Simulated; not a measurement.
# Ir (Fm-3m) as a conductor: channels at the Fermi level

Wanted: the ballistic conductance of Ir (Fm-3m) along low-index directions, as a figure of merit for narrow wires.

Program: an electronic-structure code. Level of theory: plane-wave DFT, PBE, PAW files; ballistic transport by layer matching (Landauer), zero bias. Results are calculated unless marked as measured.

### Step 1. Set-up

It takes space group Fm-3m (No. 225, cubic). The conventional cell has a = 3.839 Å, b = 3.839 Å, c = 3.839 Å, α = 90.00°, β = 90.00°, γ = 90.00°. Ir has 12 Ir at 2.71 Å nearest.

### Step 2. Ground state

A single point of the primitive cell comes first: the pressure and the density of states show where the cell and the Fermi level stand, and the states by energy give velocity sums over the whole Fermi surface.

input.yaml

```yaml
crystal:
  lattice:
    - [0.0, 1.9197, 1.9197]
    - [1.9197, 0.0, 1.9197]
    - [1.9197, 1.9197, 0.0]
  atoms:
    - { symbol: Ir, position: [0.0, 0.0, 0.0] }
hamiltonian:
  xc: pbe
scf:
  occupations: { method: fermi_dirac, width: 0.1 }
kpoints:
  mp_grid: { grid: [18, 18, 18] }
output:
  states_by_energy: { minimum_broadening: 0.025 }
  dos: { projected: false, e_range: [-8, 6], de: 0.05 }
  forces: true
  stress: true
```

Started as:

```
$ dft run input.yaml --threads 4 --pin off --max-ram 15360MiB --backend cpu --events-out ev --progress --plain --runs-dir out
```

Numbers of over 12 decimals in the logs are rounded to 6 here.

The log of the run:

```text
Engine: dft, aarch64-unknown-linux-gnu
Pseudopotentials: kind: paw
Pseudopotential: Ir, paw, valence charge 17, recommended cutoff 420 eV (normal), Ir.paw
Functional definition: PBE
  parameter kappa = 0.804
  parameter beta = 0.066725
  exchange = pbe_x(kappa = kappa, mu = beta*pi^2/3)
  correlation = pbe_c(beta = beta)
Crystal: 1 atoms, lattice volume = 14.149 Å³
Basis set: ecut = 420 eV, 283 PW (Γ), exchange–correlation on 40×40×40 points (8 copies of the dense FFT grid, shifted against one another)
Bands: 13, of which v1, the nominal top of the filled ones, is band 9 counted from 1 (8 counted from 0)
Symmetry: 48 space group operations
Space group: Fm-3m (ITA 225), of the structure as read, at distance tolerance 2.4e-5 Å
k-points: 195 of 5832
Non-local potential: Ir, projectors of the file, l = 0: 3, l = 1: 2, l = 2: 2, l = 3: 1
PAW form: soft (Blöchl's): semilocal exchange-correlation on the pseudo side does not see the compensation charge
PAW one-centre angular grid: Ir, 590 points (default); XC on 64 Gauss nodes
Initial density: superposition of atomic densities (neutral atoms: chi_scale 0, normalization atom), corrected by the library's trained network
Initial wavefunctions: pseudopotential atomic-orbital guess
Functional: x = pbe(κ = 0.804, μ = 0.219515), c = pbe(β = 0.066725)
SCF iter   1: F=—  HF=-11935.316070 eV  |F-HF|=—  |Δ(HF+E_count)|=         —  Δρ=4.01e-3  dr2=3.36e-4  ethr=1.77e-3  ⟨swp⟩=5.0  Hψ=12812  notcnv=0
preconditioner: auto → none  [metal: Δε(μ)=0.015 eV  Ē_g=14.197 eV  σ=0.100 eV  W_gap=0.04  n_scr=0 (ndim 8)  ℏωp=29.6 eV  f_vac=0.000  D(μ)=0.91/eV (n_scr^D=14)]
SCF iter   2: F=—  HF=-11935.316717 eV  |F-HF|=—  |Δ(HF+E_count)|=   6.48e-4  Δρ=2.06e-3  dr2=8.49e-5  ethr=1.97e-6  ⟨swp⟩=2.2  Hψ=5184  notcnv=0
SCF iter   3: F=—  HF=-11935.317009 eV  |F-HF|=—  |Δ(HF+E_count)|=   2.92e-4  Δρ=4.86e-4  dr2=2.14e-5  ethr=4.99e-7  ⟨swp⟩=2.0  Hψ=3431  notcnv=0
SCF iter   4: F=—  HF=-11935.317010 eV  |F-HF|=—  |Δ(HF+E_count)|=   2.27e-7  Δρ=7.53e-5  dr2=6.17e-7  ethr=1.26e-7  ⟨swp⟩=2.3  Hψ=3593  notcnv=0
iter 5 did not close the SCF: its close was put off for the readings that it lacked (scf_convergence_deferred on its scf_iter line)
SCF iter   5: F=-11935.317009 eV  HF=-11935.317009 eV  |F-HF|=1.13e-8  |Δ(HF+E_count)|=   1.73e-7  Δρ=2.23e-5  dr2=3.51e-8  ethr=3.63e-9  ⟨swp⟩=2.4  Hψ=3283  notcnv=0
SCF iter   6: F=-11935.317009 eV  HF=-11935.317009 eV  |F-HF|=4.55e-11  |Δ(HF+E_count)|=   4.05e-9  Δρ=1.02e-6  dr2=7.82e-11  ethr=2.06e-10  ⟨swp⟩=2.1  Hψ=7860  notcnv=0
SCF 1 converged in 6 iterations: F = -11935.317009 eV  dr2 = 7.82e-11
  greatest PAW one-centre occupation: 1.000 electrons in one spin orbital (limit 2), on the Ir atom at site 0 (counted from 0), in its partial waves of l = 0
NSCF: frozen V_eff on 8 k-points
SCF converged after 6 iterations
Free energy (F): -11935.317009 eV
Harris-Foulkes:  -11935.317009 eV  (|F-HF|=4.55e-11)
Internal energy: -11935.287232 eV  (E = F + TS)
E sigma→0 (E₀):  -11935.302121 eV
Entropy (-TS):   -0.029777 eV (-29.777 meV/atom)
Fermi energy:    25.831523 eV
--- Per-component energies (eV) ---
  E_band       = -82.429214
  E_kinetic    = 623.557908
  E_local      = -1063.815428  (includes V_loc(G=0)·N_el)
  E_nonlocal   = 72.606687
  E_hartree    = 408.808585
  E_xc         = -268.260987
  E_vxc        = -300.497574  (∫ρ·V_xc dr)
  E_paw        = -9223.434838  (= ΣΔE_a)
  E_vpaw       = -231.898369  (= ΣTr[D̂ρ^β])
  E_aug_tail   = 0.000055  (compensation charges beyond the density's cutoff)
  E_ewald      = -2484.749213
  E_smearing   = -0.029777  (= −TS)
  E_closure    = 0.000000  (closes the sum)
  Σ components = -11935.317009   (vs F -11935.317009, Δ=0.00e0)
--- Forces (eV/Å), atoms counted from 1 ---
  atom   1  Ir     0.00000000     0.00000000     0.00000000
  max |Σ_I F_I| component: 6.16e-32 eV/Å
--- Stress (GPa, compression-positive) ---
        9.224251      -0.000000       0.000000
        0.000000       9.224251       0.000000
       -0.000000       0.000000       9.224251
  P = ⅓ Tr σ = 9.2243 GPa (92.243 kbar)
--- Band table (eV; the first three rows and the last of 195) ---
  k-point 0: bands = [... 5 lower, 21.9350, 21.9350, 21.9350, 24.6288, 24.6288, 39.4250, 44.9364, 44.9364]
  k-point 1: bands = [... 5 lower, 21.8600, 21.9948, 21.9948, 24.5890, 24.5890, 39.6653, 44.2853, 45.1667]
  k-point 2: bands = [... 5 lower, 21.6680, 22.1516, 22.1516, 24.5020, 24.5020, 40.3262, 42.9566, 45.8387]
  k-point 194: bands = [... 5 lower, 20.4393, 21.4969, 24.1171, 27.3229, 34.0013, 34.1689, 35.4549, 39.1013]
```

Wall time 45 s (4 threads of Arm Neoverse V2, shared host); peak memory 1.1 GiB.

This step gave:

| Quantity | Value |
| --- | --- |
| free energy | -11935.3170 eV |
| energy at zero smearing | -11935.3021 eV |
| Fermi energy | 25.83 eV |
| pressure | 9.224 GPa |

The density of states has structure finer than the step of the table below, so its rows give means over 0.5 eV, whole bins alone (the curve runs from -8 to 6 eV). Peaks (eV: height): -6.95: 1.29, -3.40: 2.27, -2.80: 1.34, -1.70: 1.50, 0.75: 1.62.

Cut short of the highest computed levels, where the bands run out. Table of density of states by energy, zero at the Fermi level; means over each step:

| energy (eV) | density of states (states/eV a cell) |
| --- | --- |
| -7.5 | 0.850 |
| -7.0 | 1.22 |
| -6.5 | 1.15 |
| -6.0 | 0.871 |
| -5.5 | 1.05 |
| -5.0 | 1.05 |
| -4.5 | 1.26 |
| -4.0 | 1.48 |
| -3.5 | 1.75 |
| -3.0 | 1.08 |
| -2.5 | 0.906 |
| -2.0 | 1.10 |
| -1.5 | 1.12 |
| -1.0 | 0.893 |
| -0.5 | 0.848 |
| 0.0 | 0.916 |
| 0.5 | 1.36 |
| 1.0 | 1.15 |
| 1.5 | 0.436 |
| 2.0 | 0.268 |
| 2.5 | 0.271 |
| 3.0 | 0.274 |
| 3.5 | 0.271 |
| 4.0 | 0.269 |
| 4.5 | 0.259 |
| 5.0 | 0.246 |
| 5.5 | 0.229 |

The pressure of 9.2 GPa shows that this functional would expand the cell, by an amount that the stiffness sets; the lattice is kept as given.

### Step 3. Current along the normal of (100)

The cell is set up so that its first two vectors span the (100) plane. A perfect crystal passes every channel, so the count of right-moving states at the Fermi level is the result. The mesh across the current, 30×30, is finer than the density's, because channels open and close sharply across the zone. Energies from -0.27 to 0.27 eV in steps of 0.036 eV cover the slope of the Fermi function at 300 K, so the program can form a conductance.

System of this step: Ir. It takes space group Fm-3m (No. 225, cubic). Conventional cell: a = 3.839 Å, b = 3.839 Å, c = 3.839 Å, α = 90.00°, β = 90.00°, γ = 90.00°. Nearest to Ir lie 12 Ir at 2.71 Å. built on the (1 0 0) plane.

input.yaml

```yaml
crystal:
  lattice:
    - [2.7148657757, 0.0, 0.0]
    - [0.0, 2.7148657757, 0.0]
    - [0.0, 0.0, 3.8394]
  atoms:
    - { symbol: Ir, position: [0.0, 0.0, 0.0] }
    - { symbol: Ir, position: [0.5, 0.5, 0.5] }
hamiltonian:
  xc: pbe
scf:
  occupations: { method: fermi_dirac, width: 0.1 }
kpoints:
  mp_grid: { grid: [14, 14, 10] }
output:
  transmission:
    leads: [[0, 0]]
    kmesh: [30, 30]
    e_range: [-0.27, 0.27]
    de: 0.036
```

The log of the run:

```text
[...]
Crystal: 2 atoms, lattice volume = 28.298 Å³
Basis set: ecut = 420 eV, 569 PW (Γ)
Bands: 21, of which v1, the nominal top of the filled ones, is band 17 counted from 1 (16 counted from 0)
Symmetry: 32 space group operations
[...]
k-points: 216 of 1960
[...]
SCF iter   1: F=—  HF=-23870.623573 eV  |F-HF|=—  |Δ(HF+E_count)|=         —  Δρ=4.09e-3  dr2=6.88e-4  ethr=1.77e-3  ⟨swp⟩=4.5  Hψ=17489  notcnv=0
[...]
SCF iter   6: F=-23870.626665 eV  HF=-23870.626665 eV  |F-HF|=1.93e-10  |Δ(HF+E_count)|=  6.48e-10  Δρ=1.41e-6  dr2=3.33e-10  ethr=1.53e-11  ⟨swp⟩=1.0  Hψ=12777  notcnv=0
SCF 1 converged in 6 iterations: F = -23870.626665 eV  dr2 = 3.33e-10
[...]
transmission: 98 of 952 steps passed
transmission: 196 of 952 steps passed
[...]
transmission: 952 of 952 steps passed
SCF converged after 6 iterations
Free energy (F): -23870.626665 eV
[...]
Internal energy: -23870.564300 eV  (E = F + TS)
E sigma→0 (E₀):  -23870.595483 eV
Entropy (-TS):   -0.062365 eV (-31.183 meV/atom)
Fermi energy:    25.782275 eV
[...]
--- Band table (eV; the first three rows and the last of 216) ---
  k-point 0: bands = [... 13 lower, 21.9370, 24.6270, 24.6282, 26.7005, 27.3155, 27.3155, 27.4962, 36.3569]
  k-point 1: bands = [... 13 lower, 22.0169, 24.4935, 24.6722, 26.6413, 26.8690, 27.0671, 27.0671, 37.1810]
  k-point 2: bands = [... 13 lower, 22.2664, 24.1210, 24.8014, 25.4912, 26.4291, 26.4291, 26.4725, 38.7764]
  k-point 215: bands = [... 13 lower, 20.9416, 24.0074, 24.0074, 27.3245, 27.3245, 33.9733, 33.9733, 34.8526]
--- Transmission ---
  basis      : 69 plane waves across, 7 finite elements along
  points     : 136, standing for a mesh of 30 x 30
  filling    : by the input's occupations and mesh, since the crystals that have channels conduct as metals do. If one of these is a semiconductor, that mesh has misplaced its level
  energies   : 16 from -0.270000 to 0.270000 eV about the Fermi level, 0.036000 eV apart; the leads are filled to 0.000000 eV, and channels, transmission and decay are at 0.018000 eV
  crystal 0  : Ir2, at the sites [0, 0], period 3.8394 Å: whole cells are its period
    offset         : up to 0.0000 Å between an atom of the period and one for which it stands
    filled         : 29.6 meV under the level at which it is neutral
    channels       : 1.946667e0 a spin
    conductance    : 2.0523e15 S/m² at 300 K; may be off by some 0.0 % by where its bands' edges are placed, 5.7 % from the k-mesh, 0.0 % from the distance to neutral
    slowest decay  : 0.0037 /Å at (0.4333, 0.3000)
```

It took 45 s on 4 threads; peak memory 0.37 GiB.

Numbers from this step:

```yaml
free_energy: -23870.6267 eV
energy_at_zero_smearing: -23870.5955 eV
fermi_energy: 25.78 eV
cell_area: 7.370 Å²
ballistic_conductance_of_the_lead: 2.05e15 S/m²
estimated_errors_of_the_lead_s_conductance: 0, 5.7, 0 % (band edges, k-mesh, distance from neutral)
lead_conductance_per_cell: 1.952 G₀
```

Per spin. Open channels, zone mean, lead against energy, zero at the Fermi level:

| energy (eV) | open channels, zone mean, lead |
| --- | --- |
| -0.270 | 1.81 |
| -0.234 | 1.83 |
| -0.198 | 1.85 |
| -0.162 | 1.91 |
| -0.126 | 1.93 |
| -0.090 | 1.95 |
| -0.054 | 1.95 |
| -0.018 | 1.96 |
| 0.018 | 1.95 |
| 0.054 | 1.94 |
| 0.090 | 1.95 |
| 0.126 | 2.05 |
| 0.162 | 2.03 |
| 0.198 | 2.03 |
| 0.234 | 2.07 |
| 0.270 | 2.02 |

Open channels over k1 and k2. At -0.0180 eV from the Fermi level (the log's summary may quote the solved energy on the other side of it).

Ten even steps from '_' (0.00) to '@' (4.00), each cell a mean:
```
@@@@@@++++==::__::::==++++++++++++++++++==::::__::==++++@@@@
####**==--::::::::::::--==++++++++++==--::::::::::::--==**##
======::::****************==++++++==****************::::====
====::::##::::::------------******------------::::::##::::==
..__::::##::::--============++++++============--::::##::::__
__::::::##::======================================::##::::::
==--::::##::======================================::##::::--
======::##::==============**********==============::##::====
========**::==========++##############++==========::**======
======================####%%@@@@@@%%####====================
==========##==========####@@@@@@@@@@####==========##========
========++**==========####@@@@@@@@@@####==========**++======
========**::==========**####%%%%%%####**==========::**======
======::##::============++##########++============::##::====
====::::##::======================================::##::::==
..::::::##::======================================::##::::::
____::::##::::==================================::::##::::__
==--::::##::::::------------++++++------------::::::##::::--
======::==++++++++++++++++==++++++==++++++++++++++++==::====
++++++==::::::::::::::--++==========++--::::::::::::::==++++
@@@@%%====--::..::::--==================--::::..::--====%%@@
@@@@@@========____==========================____========@@@@
```
Columns: k1 (b1) from -0.5 to 0.467; rows upwards: k2 (b2) from -0.5 to 0.467.

K parallel (0, 0); listed up to 1.5 Å⁻¹. The Im kz of the slowest decaying states by energy, zero at the Fermi level:

| energy (eV) | decay 1 (Å⁻¹) | decay 2 (Å⁻¹) |
| --- | --- | --- |
| -0.270 | 0.398 | 0.690 |
| -0.234 | 0.405 | 0.692 |
| -0.198 | 0.413 | 0.693 |
| -0.162 | 0.420 | 0.695 |
| -0.126 | 0.426 | 0.697 |
| -0.090 | 0.433 | 0.698 |
| -0.054 | 0.440 | 0.700 |
| -0.018 | 0.446 | 0.702 |
| 0.018 | 0.452 | 0.703 |
| 0.054 | 0.459 | 0.705 |
| 0.090 | 0.465 | 0.706 |
| 0.126 | 0.471 | 0.708 |
| 0.162 | 0.476 | 0.709 |
| 0.198 | 0.482 | 0.711 |
| 0.234 | 0.488 | 0.712 |
| 0.270 | 0.493 | 0.714 |

The program's largest error estimate for it is 5.7 %, from the k-mesh.

By hand: G/A = G0 N/A = 7.748×10⁻⁵ S × 1.952 / 7.370×10⁻²⁰ m² = 2.05×10¹⁵ S/m², with N the thermal mean of the channels per spin.

[end of part 1 of 3]

[Logs are printed without paths, hosts, clocks, repeated set-up lines and the standing remarks that a program may print on its own settings, such as how far it seeks lower states.]

[Hosts, paths, dates, database ids (printed as entryN), source tags and the programs' standing remarks are cut or masked in the printed files.]
